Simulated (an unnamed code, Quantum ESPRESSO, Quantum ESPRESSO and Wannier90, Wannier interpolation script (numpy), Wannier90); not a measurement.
# Berry curvature and Hall response of CrO2

Wanted: a Wannier model of CrO2 with spin–orbit coupling, checked against the run, and its Hall response.

Program: Quantum ESPRESSO and Wannier90. Level of theory: PBE, plane waves, spinors with spin–orbit coupling; Wannier interpolation. Results are calculated unless marked as measured.

## (1) Set-up

The structure is tetragonal, space group P4_2/mnm (No. 136). The conventional cell has a = 4.421 Å, b = 4.421 Å, c = 2.917 Å, α = 90.00°, β = 90.00°, γ = 90.00°. Cr has 6 O at 1.88 to 1.92 Å nearest. O has 3 Cr at 1.88 to 1.92 Å nearest. Farther neighbours and most contacts between anions are not listed.

The cell is taken from the Crystallography Open Database. 

## (2) SCF on spinors

Anomalous and spin Hall currents need spin–orbit coupling here, so the states are spinors from the start. The run fixes the density and the energy scale for the windows of the Wannier step. With the coupling on, the direction of the moments lowers the symmetry and decides which components may be finite.

Starting order: parallel moments, majority spin along (0.00, 0.00, 1.00).

The input, scf.in:

```
&control
  calculation = 'scf', prefix = 'w', outdir = './tmp', pseudo_dir = './pseudo'
/
&system
  ibrav = 0, nat = 6, ntyp = 2
  ecutwfc = 71
  occupations = 'smearing', smearing = 'fd', degauss = 0.003675
  nbnd = 75
  noncolin = .true., lspinorb = .true.
  starting_magnetization(1) = 0.321, angle1(1) = 0.0000, angle2(1) = 0.0000
/
&electrons
  conv_thr = 1e-09, mixing_beta = 0.4, mixing_mode = 'plain', electron_maxstep = 100
/
CELL_PARAMETERS angstrom
 4.42100000 0.00000000 0.00000000
 0.00000000 4.42100000 0.00000000
 0.00000000 0.00000000 2.91700000
ATOMIC_SPECIES
 Cr 1.0 Cr.upf
 O 1.0 O.upf
ATOMIC_POSITIONS crystal
 Cr 0.00000000 0.00000000 0.00000000
 Cr 0.50000000 0.50000000 0.50000000
 O 0.30100000 0.30100000 0.00000000
 O 0.19900000 0.80100000 0.50000000
 O 0.69900000 0.69900000 0.00000000
 O 0.80100000 0.19900000 0.50000000
K_POINTS automatic
 4 4 6 0 0 0
```

Launch:

```console
$ OMP_NUM_THREADS=1 mpirun -n 8 pw.x -nk 8 -in scf.in > scf.out
```

The program printed:

```text
[excerpt: banner, timings and solver notes left out]
Program PWSCF v.7.5 starts
     bravais-lattice index     =            0
     lattice parameter (alat)  =       8.3545  a.u.
     unit-cell volume          =     384.7460 (a.u.)^3
     number of atoms/cell      =            6
     number of atomic types    =            2
     number of electrons       =        52.00
     number of Kohn-Sham states=           75
     kinetic-energy cutoff     =      71.0000  Ry
     charge density cutoff     =     284.0000  Ry
     scf convergence threshold =      1.0E-09
     mixing beta               =       0.4000
     number of iterations used =            8  plain     mixing
     Exchange-correlation= PBE
                           (   1   4   3   4   0   0   0)
     Noncollinear calculation with spin-orbit
     celldm(1)=   8.354479  celldm(2)=   0.000000  celldm(3)=   0.000000
     celldm(4)=   0.000000  celldm(5)=   0.000000  celldm(6)=   0.000000
     crystal axes: (cart. coord. in units of alat)
               a(1) = (   1.000000   0.000000   0.000000 )
               a(2) = (   0.000000   1.000000   0.000000 )
               a(3) = (   0.000000   0.000000   0.659805 )
     reciprocal axes: (cart. coord. in units 2 pi/alat)
               b(1) = (  1.000000  0.000000  0.000000 )
               b(2) = (  0.000000  1.000000  0.000000 )
               b(3) = (  0.000000  0.000000  1.515598 )
     PseudoPot. # 1 for Cr read from file:
     ./pseudo/Cr.upf
     Pseudo is Norm-conserving + core correction, Zval = 14.0
     Generated using ONCVPSP code by D. R. Hamann
     PseudoPot. # 2 for O  read from file:
     ./pseudo/O.upf
     Pseudo is Norm-conserving + core correction, Zval =  6.0
     Generated using ONCVPSP code by D. R. Hamann
     atomic species   valence    mass     pseudopotential
     Cr               14.00     1.00000     Cr( 1.00)
     O                 6.00     1.00000     O ( 1.00)
     16 Sym. Ops., with inversion, found ( 8 have fractional translation)
   Cartesian axes
     site n.     atom                  positions (alat units)
         1        Cr     tau(   1) = (   0.0000000   0.0000000   0.0000000  )
         2        Cr     tau(   2) = (   0.5000000   0.5000000   0.3299027  )
         3        O      tau(   3) = (   0.3010000   0.3010000   0.0000000  )
         4        O      tau(   4) = (   0.1990000   0.8010000   0.3299027  )
         5        O      tau(   5) = (   0.6990000   0.6990000   0.0000000  )
         6        O      tau(   6) = (   0.8010000   0.1990000   0.3299027  )
[... cut ...]
   -33.7158 -33.7158 -32.0542 -32.0542 -31.4122 -31.4122 -31.3818 -31.3818
    -7.4423  -7.4423  -7.3637  -7.3637  -7.1546  -7.1546  -7.0526  -7.0526
     4.2805   4.2805   4.4708   4.4708   4.5464   4.5464   4.7731   4.7731
     5.9999   5.9999   6.4146   6.4146   7.0947   7.0947   7.3493   7.3493
     7.7591   7.7591   8.1877   8.1877   8.8071   8.8071   8.8367   8.8367
    10.0893  10.0893  10.6370  10.6370  11.0065  11.0065  12.6408  12.6408
    12.8708  12.8708  13.0584  13.0584  13.8558  13.8558  14.0169  14.0169
    14.9563  14.9563  15.3082  15.3082  22.4426  22.4426  22.5202  22.5202
    24.2238  24.2238  24.7658
          k =-0.5000-0.5000-0.7578 (  3880 PWs)   bands (ev):
   -62.6789 -62.6789 -60.3131 -60.3131 -34.4851 -34.4851 -34.2089 -34.2089
   -33.7106 -33.7106 -32.0520 -32.0520 -31.4568 -31.4568 -31.3748 -31.3748
    -7.2459  -7.2459  -7.1994  -7.1994  -7.1606  -7.1606  -7.0961  -7.0961
     4.3634   4.3634   4.4023   4.4023   4.5511   4.5511   4.7140   4.7140
     5.6905   5.6905   6.1376   6.1376   6.6639   6.6639   6.9097   6.9097
     8.0588   8.0588   8.4233   8.4233   9.1859   9.1859   9.2030   9.2030
    10.1421  10.1421  10.6666  10.6666  10.8554  10.8554  12.3489  12.3489
    13.0380  13.0380  13.3371  13.3371  13.7947  13.7947  14.0164  14.0164
    14.8839  14.8839  15.2103  15.2103  22.2345  22.2345  22.3504  22.3504
    24.0768  24.0768  24.6943
     the Fermi energy is    10.8560 ev
!    total energy              =    -488.47193079 Ry
     estimated scf accuracy    <          1.5E-10 Ry
     smearing contrib. (-TS)   =      -0.00109027 Ry
     internal energy E=F+TS    =    -488.47084052 Ry
     The total energy is F=E-TS. E is the sum of the following terms:
     one-electron contribution =    -195.66021146 Ry
     hartree contribution      =     124.87018694 Ry
     xc contribution           =     -86.04446264 Ry
     ewald contribution        =    -331.63635336 Ry
     total magnetization       =     0.00     0.00     4.00 Bohr mag/cell
     absolute magnetization    =     4.76 Bohr mag/cell
     convergence has been achieved in  14 iterations
     XML data file, charge density, pseudopotentials, collected wavefunctions
     Called by init_run:
     Called by electrons:
     Called by c_bands:
     Called by *egterg:
     Called by h_psi:
                                        0.00s GPU  (     157 calls)
     General routines
     Parallel routines
=------------------------------------------------------------------------------=
   JOB DONE.
=------------------------------------------------------------------------------=
=------------------------------------------------------------------------------=
   JOB DONE.
=------------------------------------------------------------------------------=
```

It took 41 s on 8 MPI ranks of Arm Neoverse V2, shared host; 5.5 min of CPU time.

Numbers from this step:

* Fermi energy: 10.86 eV
* magnetization: 0, 0, 4 μB
* absolute magnetization: 4.76 μB

Spin moment in the sphere by atom:

```
atom  x (μB)  y (μB)  z (μB)  size
 Cr1    0.00    0.00    1.75  1.75
 Cr2    0.00    0.00    1.75  1.75
  O3    0.00    0.00   -0.08  0.08
  O4    0.00    0.00   -0.08  0.08
  O5    0.00    0.00   -0.08  0.08
  O6    0.00    0.00   -0.08  0.08
```

The run ends ferromagnetic, in the typed pattern.

## (3) States along a path

A path that lies mostly off the mesh serves as the test of the interpolation.

The input, bands.in:

```
&control
  calculation = 'bands', prefix = 'w', outdir = './tmp', pseudo_dir = './pseudo', verbosity = 'low'
/
&system
  ibrav = 0, nat = 6, ntyp = 2
  ecutwfc = 71
  occupations = 'smearing', smearing = 'fd', degauss = 0.003675
  nbnd = 75
  noncolin = .true., lspinorb = .true.
  starting_magnetization(1) = 0.321, angle1(1) = 0.0000, angle2(1) = 0.0000
/
&electrons
  conv_thr = 1e-09, mixing_beta = 0.4, mixing_mode = 'plain', electron_maxstep = 100, diago_full_acc = .true.
/
CELL_PARAMETERS angstrom
 4.42100000 0.00000000 0.00000000
 0.00000000 4.42100000 0.00000000
 0.00000000 0.00000000 2.91700000
ATOMIC_SPECIES
 Cr 1.0 Cr.upf
 O 1.0 O.upf
ATOMIC_POSITIONS crystal
 Cr 0.00000000 0.00000000 0.00000000
 Cr 0.50000000 0.50000000 0.50000000
 O 0.30100000 0.30100000 0.00000000
 O 0.19900000 0.80100000 0.50000000
 O 0.69900000 0.69900000 0.00000000
 O 0.80100000 0.19900000 0.50000000
K_POINTS crystal_b
6
 0.00000000 0.00000000 0.00000000 10
 0.00000000 0.50000000 0.00000000 10
 0.50000000 0.50000000 0.00000000 10
 0.00000000 0.00000000 0.00000000 10
 0.00000000 0.00000000 0.50000000 10
 0.00000000 0.50000000 0.50000000 10
```

Launch:

```console
$ OMP_NUM_THREADS=1 mpirun -n 8 pw.x -nk 8 -in bands.in > bands.out
```

The program printed:

```text
[excerpt: banner, timings and solver notes left out]
[banner, memory and clock lines left out]
     bravais-lattice index     =            0
     lattice parameter (alat)  =       8.3545  a.u.
     unit-cell volume          =     384.7460 (a.u.)^3
     number of atoms/cell      =            6
     number of atomic types    =            2
     number of electrons       =        52.00
     number of Kohn-Sham states=           75
     kinetic-energy cutoff     =      71.0000  Ry
     charge density cutoff     =     284.0000  Ry
     Exchange-correlation= PBE
[...]
4.1146   4.1146   4.5159   4.5159   5.1692   5.1692   5.5940   5.5940
     5.9006   5.9006   5.9664   5.9664   7.0562   7.0562   7.0725   7.0725
     7.2858   7.2858   7.7417   7.7417   8.7605   8.7605   8.9689   8.9689
     9.3929   9.3929  10.1446  10.1446  11.7333  11.7333  11.7967  11.7967
    12.5449  12.5449  13.3001  13.3001  13.5802  13.5802  14.0560  14.0560
    15.2077  15.2077  16.2559  16.2559  22.9836  22.9836  23.1543  23.1543
    24.6845  24.6845  24.8857
     XML data file, pseudopotentials, collected wavefunctions
                                        0.00s GPU  (     275 calls)
                                        0.00s GPU  (     275 calls)
```

It took 51 s on 8 MPI ranks; 6.8 min of CPU time.

## (4) Non-self-consistent run

This interface needs every point of a uniform mesh, without symmetry, and many empty states for the outer window.

The input, nscf.in:

```
&control
  calculation = 'nscf', prefix = 'w', outdir = './tmp', pseudo_dir = './pseudo', verbosity = 'low'
/
&system
  ibrav = 0, nat = 6, ntyp = 2
  ecutwfc = 71
  occupations = 'smearing', smearing = 'fd', degauss = 0.003675
  nbnd = 102
  noncolin = .true., lspinorb = .true.
  starting_magnetization(1) = 0.321, angle1(1) = 0.0000, angle2(1) = 0.0000
  nosym = .true., noinv = .true.
/
&electrons
  conv_thr = 1e-09, mixing_beta = 0.4, mixing_mode = 'plain', electron_maxstep = 100, diago_full_acc = .true.
/
CELL_PARAMETERS angstrom
 4.42100000 0.00000000 0.00000000
 0.00000000 4.42100000 0.00000000
 0.00000000 0.00000000 2.91700000
ATOMIC_SPECIES
 Cr 1.0 Cr.upf
 O 1.0 O.upf
ATOMIC_POSITIONS crystal
 Cr 0.00000000 0.00000000 0.00000000
 Cr 0.50000000 0.50000000 0.50000000
 O 0.30100000 0.30100000 0.00000000
 O 0.19900000 0.80100000 0.50000000
 O 0.69900000 0.69900000 0.00000000
 O 0.80100000 0.19900000 0.50000000
K_POINTS crystal
36
 0.0000000000 0.0000000000 0.0000000000 0.02777778
 0.0000000000 0.0000000000 0.2500000000 0.02777778
 0.0000000000 0.0000000000 0.5000000000 0.02777778
 ... (the rest of the uniform mesh)
```

Launch:

```console
$ OMP_NUM_THREADS=1 mpirun -n 8 pw.x -nk 8 -in nscf.in > nscf.out
```

The program printed:

```text
[excerpt: banner, timings and solver notes left out]
[banner, memory and clock lines left out]
     bravais-lattice index     =            0
     lattice parameter (alat)  =       8.3545  a.u.
     unit-cell volume          =     384.7460 (a.u.)^3
     number of atoms/cell      =            6
     number of atomic types    =            2
     number of electrons       =        52.00
     number of Kohn-Sham states=          102
     kinetic-energy cutoff     =      71.0000  Ry
     charge density cutoff     =     284.0000  Ry
[...]
14.7543  15.1121  15.2353  15.8357  21.6448  21.7917  22.9081  22.9889
    23.9119  24.3491  25.0335  25.4096  25.4394  25.7329  25.8715  26.0488
    27.1071  27.6696  27.8014  28.0822  28.1789  28.4949  28.9194  29.0885
    30.0234  30.4637  30.9741  31.5396  31.7515  32.4775  34.6286  34.8214
    35.1321  35.3014  35.4454  35.8124  36.8262  37.2567
     the Fermi energy is    10.8122 ev
     (compare with:    10.8560 eV, computed in scf)
     XML data file, pseudopotentials, collected wavefunctions
                                        0.00s GPU  (     199 calls)
                                        0.00s GPU  (     199 calls)
```

Wall time 57 s (8 MPI ranks); 7.6 min of CPU time.

## (5) Overlaps, projections and spin matrices

Overlaps between neighbouring points give spreads and the position operator; the spin matrices serve the spin current.

The input, pw2wan.in:

```
&inputpp
  outdir = './tmp', prefix = 'w', seedname = 'w'
  write_mmn = .true., write_amn = .true., write_spn = .true., spn_formatted = .true.
/
```

Launch:

```console
$ OMP_NUM_THREADS=1 mpirun -n 8 pw2wannier90.x -in pw2wan.in > pw2wannier90.out
```

The program printed:

```text
[excerpt: banner, timings and solver notes left out]
[banner, memory and clock lines left out]
     Reading nscf_save data
     ./tmp/w.save/
     IMPORTANT: XC functional enforced from input :
     Exchange-correlation= PBE
                           (   1   4   3   4   0   0   0)
     Any further DFT definition will be discarded
     Please, verify this is what you really want
     Check: negative core charge=   -0.000007
     Reading collected, re-writing distributed wavefunctions
      Spin CASE ( non-collinear )
  Wannier mode is: standalone
  -----------------
[...]
0.000000    0.000000    0.000000  0  1  1    1.000000
[... cut ...]
  *** Compute  A projections
  Number of local k points =       36
  AMN calculated
  ---------------
  *** Compute  M
  ---------------
  Number of local k points =       36
  MMN calculated
  ------------------
  *** Compute  Spin
  ------------------
  Number of local k points =       36
  SPIN calculated
  *** Orbital terms are not computed
  *** SHC terms are not computed
  ----------------
  *** Write bands
  ----------------
  *** Plot info is not printed
  *** Parity info is not printed
  ------------
  *** Stop pp
  ------------
     Internal routines:
     Internal routines:
```

The job ended after 14 s (8 MPI ranks; 1.9 min of CPU time).

[end of part 1 of 4]

[Logs and program files are shortened in this print: banners, set-up blocks, solver, clock and traceback lines can be left out without a mark of their own.]

[Logs are printed without paths, hosts, clocks, repeated set-up lines and the standing remarks that a program may print on its own settings, such as how far it seeks lower states.]

[Hosts, paths, dates, database ids (printed as entryN), source tags and the programs' standing remarks are cut or masked in the printed files.]

[Where a cell is said to come from a database of computed structures, the database is the Materials Project.]

[Lattice constants of own cells that a recipe calls measured were typed without a cited source.]
